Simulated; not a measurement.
# TiO2 (model structure): convergence and level of theory in optics, part 2 of 2

Settings are changed, step by step, from a base run on TiO2 (model structure). The cell was made here by substitution or stacking, whether or not such a phase is known. The cell given below was relaxed beforehand with the program.

DFT, PBE, plane-wave PAW, default files, scalar-relativistic, independent-particle optical response without local fields.

So far. Step 3 (Uniaxial strain, x -2.0 %): The static polarisability goes from 2.30 to 2.27 Å, the least direct gap goes from 2.89 to 2.87 eV, the onset goes from 2.89 to 2.87 eV and the strongest peak goes from 7.16 to 7.50 eV, at 1.9 times the base run's time. Step 4 (Line width, 0.3 eV): The static polarisability hardly moves (2.303 to 2.306 Å), the least direct gap stays at 2.89 eV, the onset stays at 2.89 eV and the strongest peak goes from 7.16 to 7.07 eV, at about the same cost.

## Step 6: Spin-orbit coupling (continued)

Level of this step: DFT, PBE, plane-wave PAW, default files, with spin-orbit coupling, independent-particle optical response without local fields.

The absorbance of the free sheet has structure finer than the step of the table below, so its rows give means over 0.5 eV, whole bins alone (the curve runs from 0 to 20 eV). Peaks (eV: height): base run 3.70: 7.12, 4.40: 12.9, 5.50: 9.51, 6.05: 16.6, 7.15: 18.1, 7.95: 15.8, 9.75: 8.50; spin-orbit coupling 3.70: 7.12, 4.40: 12.9, 5.50: 9.47, 6.05: 16.6, 7.15: 18.1, 8.00: 15.8, 9.75: 8.51.

The runs together. Table of absorbance of the free sheet by photon energy; means over each step:

```
photon energy (eV)  base run (%)  spin-orbit coupling (%)
               2.0             0                        0
               2.5       0.00472                  0.00561
               3.0          2.66                     2.66
               3.5          6.04                     6.04
               4.0          5.63                     5.63
               4.5          10.1                     10.1
               5.0          6.99                     6.98
               5.5          6.93                     6.93
               6.0          10.8                     10.8
               6.5          13.0                     13.0
               7.0          16.4                     16.4
               7.5          10.8                     10.8
               8.0          10.9                     11.0
               8.5          4.57                     4.57
               9.0          4.29                     4.30
               9.5          4.45                     4.45
              10.0          3.73                     3.73
              10.5          1.14                     1.14
              11.0         0.971                    0.971
              11.5          1.09                     1.09
              12.0          1.22                     1.22
              12.5          1.41                     1.41
              13.0          1.70                     1.70
              13.5          2.15                     2.15
              14.0          2.54                     2.54
              14.5          3.02                     3.02
              15.0          3.88                     3.87
              15.5          3.95                     3.95
              16.0          4.23                     4.23
              16.5          4.74                     4.74
              17.0          4.37                     4.37
              17.5          5.28                     5.28
              18.0          5.53                     5.53
              18.5          5.25                     5.25
              19.0          6.31                     6.31
              19.5          5.09                     5.08
```

The static polarisability stays at 2.30 Å, the least direct gap goes from 2.89 to 2.87 eV, the onset goes from 2.89 to 2.87 eV and the strongest peak stays at 7.16 eV, at 7.7 times the base run's time.

## Step 7: Cutoff, 600 eV

The plane-wave cutoff bounds the basis of the wave functions.

This step: DFT, PBE, plane-wave PAW, default files, scalar-relativistic, independent-particle optical response without local fields.

The input, input.yaml:

```yaml
crystal:
  lattice:
    - [2.9891944467, 0.0, 0.0]
    - [-1.4945972233, 2.5887183277, 0.0]
    - [0.0, 0.0, 28.4144892136]
  atoms:
    - { symbol: Ti, position: [0.0, 0.0, 0.3316529792] }
    - { symbol: O, position: [0.3333333333, 0.6666666667, 0.2976892038] }
    - { symbol: O, position: [0.6666666667, 0.3333333333, 0.3656167546] }
  periodic: [true, true, false]
kpoints:
  mp_grid: { grid: [10, 10, 1] }
scf:
  occupations: { method: fixed }
hamiltonian:
  xc: pbe
  pseudopotentials: { kind: paw }
basis:
  ecutwfc: 600
output:
  optics:
    e_range: [0, 20]
    de: 0.05
    sigma: 0.1
    nscf_kmesh: { grid: [18, 18, 1] }
    bands: { spectra_wanted_up_to: 20 }
```

Started as:

```console
> dft run input.yaml --threads 4 --pin off --max-ram 8192MiB --backend cpu --events-out ev --progress --plain --runs-dir out
```

Numbers of over 12 decimals in the logs are rounded to 6 here.

Log:

```text
[...]
Crystal: 3 atoms, lattice volume = 219.877 Å³
Basis set: ecut = 600 eV, 7223 PW (Γ)
Bands: 16, of which v1, the nominal top of the filled ones, is band 12 counted from 1 (11 counted from 0)
[...]
k-points: 14 of 100
[...]
SCF 1 converged in 10 iterations: F = -3638.332122 eV  dr2 = 1.95e-12
[...]
SCF converged after 10 iterations
Free energy (F): -3638.332122 eV
[...]
Fermi energy:    -8.300682 eV
[...]
(head of the table of spectra)
# eps_inf(xx yy zz) = 2.018513 2.018513 1.541716
# eps_inf_bands = all
# eps_inf_summed_bands(xx yy zz) = 2.000961 2.000961 1.522838
# eps_inf_completed(xx yy zz) = 2.018513 2.018513 1.541716
# k_sum = mesh_cells
# eps2_relative_error = 0.0009
# eps_inf_relative_error = 0.0042
# f_sum_n_eff(xx yy zz) = 13.249103 13.249103 13.004052 of n_electrons = 24.000000
# f_sum_n_eff_momentum_only(xx yy zz) = 11.242630 11.242630 11.183085
# n_bands = 61
# n_bands_set_by = photon_energy
# valid_up_to_ev = 26.771566
# evaluated_top_ev = 88.250000
# all_electron_strengths = true
# band_completion = completed
# lanczos_steps = 8
# wanted_up_to_ev = 20.000000
# change_inside_cells = 0.0007 (estimated)
```

The job ended after 24 s (4 threads of Intel Xeon 6975P-C (Granite Rapids), shared host; peak memory 1.4 GiB).

Read-outs, printed or worked out from the files:

- onset (0.5 % absorbance, or the direct gap if higher): 2.891 eV
- strongest absorbance peak: 7.161 eV
- peak absorbance: 18.14 %
- least direct gap on the mesh: 2.891 eV
- bands summed: 61
- spectra valid up to: 26.77 eV
- electrons in the f-sum: 13.25

The absorbance of the free sheet has structure finer than the step of the table below, so its rows give means over 0.5 eV, whole bins alone (the curve runs from 0 to 20 eV). Peaks (eV: height): base run 3.70: 7.12, 4.40: 12.9, 5.50: 9.51, 6.05: 16.6, 7.15: 18.1, 7.95: 15.8, 9.75: 8.50; cutoff, 600 eV 3.70: 7.12, 4.40: 12.9, 5.50: 9.51, 6.05: 16.6, 7.15: 18.1, 7.95: 15.8, 9.75: 8.50.

The runs together. Table of absorbance of the free sheet by photon energy; means over each step:

| photon energy (eV) | base run (%) | cutoff, 600 eV (%) |
| --- | --- | --- |
| 2.0 | 0 | 0 |
| 2.5 | 0.00472 | 0.00473 |
| 3.0 | 2.66 | 2.66 |
| 3.5 | 6.04 | 6.04 |
| 4.0 | 5.63 | 5.64 |
| 4.5 | 10.1 | 10.1 |
| 5.0 | 6.99 | 6.99 |
| 5.5 | 6.93 | 6.93 |
| 6.0 | 10.8 | 10.8 |
| 6.5 | 13.0 | 13.0 |
| 7.0 | 16.4 | 16.4 |
| 7.5 | 10.8 | 10.8 |
| 8.0 | 10.9 | 10.9 |
| 8.5 | 4.57 | 4.57 |
| 9.0 | 4.29 | 4.29 |
| 9.5 | 4.45 | 4.45 |
| 10.0 | 3.73 | 3.73 |
| 10.5 | 1.14 | 1.15 |
| 11.0 | 0.971 | 0.967 |
| 11.5 | 1.09 | 1.09 |
| 12.0 | 1.22 | 1.22 |
| 12.5 | 1.41 | 1.40 |
| 13.0 | 1.70 | 1.70 |
| 13.5 | 2.15 | 2.15 |
| 14.0 | 2.54 | 2.54 |
| 14.5 | 3.02 | 3.02 |
| 15.0 | 3.88 | 3.88 |
| 15.5 | 3.95 | 3.96 |
| 16.0 | 4.23 | 4.23 |
| 16.5 | 4.74 | 4.74 |
| 17.0 | 4.37 | 4.36 |
| 17.5 | 5.28 | 5.29 |
| 18.0 | 5.53 | 5.52 |
| 18.5 | 5.25 | 5.24 |
| 19.0 | 6.31 | 6.33 |
| 19.5 | 5.09 | 5.12 |

The static polarisability stays at 2.30 Å, the least direct gap stays at 2.89 eV, the onset stays at 2.89 eV and the strongest peak stays at 7.16 eV, at 1.3 times the base run's time.

## Step 8: Cost and result

Missteps, static runs and runs along another axis are left out of this table.

Times are for 4 threads of Intel Xeon 6975P-C (Granite Rapids), shared host. The series side by side:

```
no.                        run  strongest absorbance peak (eV)  static polarisability along x (Å)  onset (0.5 % absorbance, or the direct gap if higher) (eV)     time  memory (GiB)
  1                   spectrum                           7.161                              2.303                                                       2.891     18 s           1.1
  2  uniaxial strain, x -2.0 %                           7.497                              2.274                                                       2.869     35 s           1.6
  3         line width, 0.3 eV                           7.070                              2.306                                                       2.891     18 s           1.0
  4        spin-orbit coupling                           7.162                              2.303                                                       2.873  2.3 min           2.3
  5             cutoff, 600 eV                           7.161                              2.303                                                       2.891     24 s           1.4
```

## Step 9: Results

* static polarisability along x: 2.30 Å
* onset (0.5 % absorbance, or the direct gap if higher): 2.89 eV
* strongest absorbance peak: 7.16 eV
* peak absorbance: 18.1 %

The static polarisability, missteps apart, moves most in “uniaxial strain, x -2.0 %” (-1 %). It changes by under 1 % in “line width, 0.3 eV”, “cutoff, 600 eV” and “spin-orbit coupling”. Lines 0.1 eV wide carry a tail of absorption under the direct gap, past the threshold already at 2.82 eV. Excitons and phonon-assisted transitions are missing, and so are local fields; PBE gaps are as a rule too small, which pulls the onset down and the polarisability up. In the base run ε includes the program's bounded estimate of what the bands above those summed add. In the base run the cell is 28.4 Å high, and the in-plane polarisability is (ε − 1) times that height over 4π; a run in another cell uses its own height.

[Logs are printed without paths, hosts, clocks, repeated set-up lines and the standing remarks that a program may print on its own settings, such as how far it seeks lower states.]

[Hosts, paths, dates, database ids (printed as entryN), source tags and the programs' standing remarks are cut or masked in the printed files.]
